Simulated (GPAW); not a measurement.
## A GW run on CuCl (R3m) in GPAW, with inputs changed

What do changed inputs do to GW on CuCl (R3m)?

Program: GPAW 26.7.0. Level of theory: LDA and many-body steps on it, plane waves. Results are calculated unless marked as measured.

This is a report of a sequence of runs, with most program output left out.

**1. The starting structure**

It takes space group R3m (No. 160, trigonal). Conventional cell: a = 3.834 Å, b = 3.834 Å, c = 9.206 Å, α = 90.00°, β = 90.00°, γ = 120.00°. Cu has 4 Cl at 2.32 to 2.38 Å nearest. Nearest to Cl lie 4 Cu at 2.32 to 2.38 Å. Farther neighbours and most contacts between anions are not listed.

Structure file:

```xyz
2
Lattice="1.9172 1.1069 3.0686 -1.9172 1.1069 3.0686 0.0000 -2.2137 3.0686" Properties=species:S:1:pos:R:3 pbc="T T T"
Cu    0.0000    0.0000    9.0887
Cl    0.0000    0.0000    2.2619
```

The cell and positions are those that the Materials Project relaxed with its own functionals (PBE, PBE+U or r2SCAN), kept fixed. This is not the form that CuCl usually takes at ambient conditions.

**2. Base**

This step: GPAW 26.7.0; G0W0 on LDA, plane waves, PAW.

Now the one-shot GW correction: screening in the RPA, then the self-energy of the levels asked for.

Contents of run.py:

```python
import json
import numpy as np
from gpaw.mpi import world
from gpaw.response.g0w0 import G0W0

gw = G0W0('full.gpw',
    filename='gw',
    kpts=[0],
    bands=(7, 11),
    ecut=60,
    nbands=41,
    integrate_gamma='WS',
    ppa=True)
gw.calculate()
res = {mode: {k: v for k, v in r.items() if k != 'sigma_eskwn'}
       for mode, r in gw.all_results.items()}

if world.rank == 0:
    with open('result.json', 'w') as f:
        json.dump(res, f, default=lambda x: x.tolist())
```

On the command line:

```
> mpirun -n 4 gpaw python run.py
```

Run time: 12 s. Hardware: 4 MPI ranks of Arm Neoverse V2, shared host; peak memory 1 GiB.

This step gave:

```
G0W0 gap on the points computed              : 2.015 eV
least direct G0W0 gap on the computed points : 2.015 eV
Z at the valence top                         : 0.7383
Z at the conduction bottom                   : 0.8086
starting gap on the mesh                     : 0.4114 eV
k of the valence top                         : 0, 0, 0
k of the conduction bottom                   : 0, 0, 0
```

The gap on the mesh goes from 0.41 eV to 2.02 eV, a correction of +1.60 eV.

**3. Fewer bands**

run.py: that of step 2 with these lines changed.

```diff
@@ -9,4 +9,4 @@
     bands=(7, 11),
-    ecut=60,
-    nbands=41,
+    ecut=80,
+    nbands=19,
     integrate_gamma='WS',
```

On the command line:

```
> mpirun -n 4 gpaw python run.py
```

The job ended after 7 s (4 MPI ranks; peak memory 1 GiB).

This step gave:

```
G0W0 gap on the points computed              : 2.168 eV
least direct G0W0 gap on the computed points : 2.168 eV
Z at the valence top                         : 0.7112
Z at the conduction bottom                   : 0.8086
starting gap on the mesh                     : 0.4114 eV
k of the valence top                         : 0, 0, 0
k of the conduction bottom                   : 0, 0, 0
```

**4. Bands and relbands together**

run.py: that of step 3 with these lines changed.

```diff
@@ -10,5 +10,6 @@
     ecut=80,
-    nbands=19,
+    nbands=63,
     integrate_gamma='WS',
-    ppa=True)
+    ppa=True,
+    relbands=(-1, 1))
 gw.calculate()
```

On the command line:

```
> mpirun -n 4 gpaw python run.py
```

Run time: 12 s. Hardware: 4 MPI ranks; peak memory 0.56 GiB.

The run stopped with an error after 12 s.

The program's words: ValueError: Use bands or relbands!

The fault put into this input: bands and relbands together.

**5. Side by side**

Times are wall times on 4 MPI ranks of Arm Neoverse V2, shared host, good to a factor of about two.

| run | mesh | bands | screening cutoff (eV) | DFT gap (eV) | gap on the mesh (eV) | direct (eV) | time |
| --- | --- | --- | --- | --- | --- | --- | --- |
| base | 4×4×4 | 41 | 60 | 0.411 | 2.015 | 2.015 | 12 s |
| fewer bands | 4×4×4 | 19 | 80 | 0.411 | 2.168 | 2.168 | 7 s |

**6. Summary of results**

```
base         : 2.015 eV
fewer bands  : 2.168 eV
known limits : not at the basis limit; d shell near the gap, gap tends to lie low; coarse k mesh
```

In words: Fewer bands: +0.153 eV against base (keys changed: ecut_chi and nbands; the shift is their joint effect). Bands and cutoff are finite, so the gap is not at the basis limit. The miss can reach some tenths of an eV and take either sign; the mesh is an error of its own. These stock PAW sets were not made for GW. In the G0W0 runs levels were corrected at 1 k point alone, so a gap called «on the mesh» is the least over those, and an edge elsewhere would be missed. The 4×4×4 mesh is coarse for this cell, which bears on the long-range parts of exchange and screening. A d shell, filled or nearly so, lies near the gap. One-shot GW converges very slowly in bands there, not always from below, and on a semilocal start the gap tends to come out low; starts rich in exact exchange can overshoot instead.

[Paths, hosts, dates, memory and timing lines, banners, echoed tables and standing remarks are left out of the program output.]

[Logs are printed without paths, hosts, clocks, repeated set-up lines and the standing remarks that a program may print on its own settings, such as how far it seeks lower states.]

[Runs of the session that timed out or met a known fault of the program may be left out.]

[Hosts, paths, dates, database ids (printed as entryN), source tags and the programs' standing remarks are cut or masked in the printed files.]
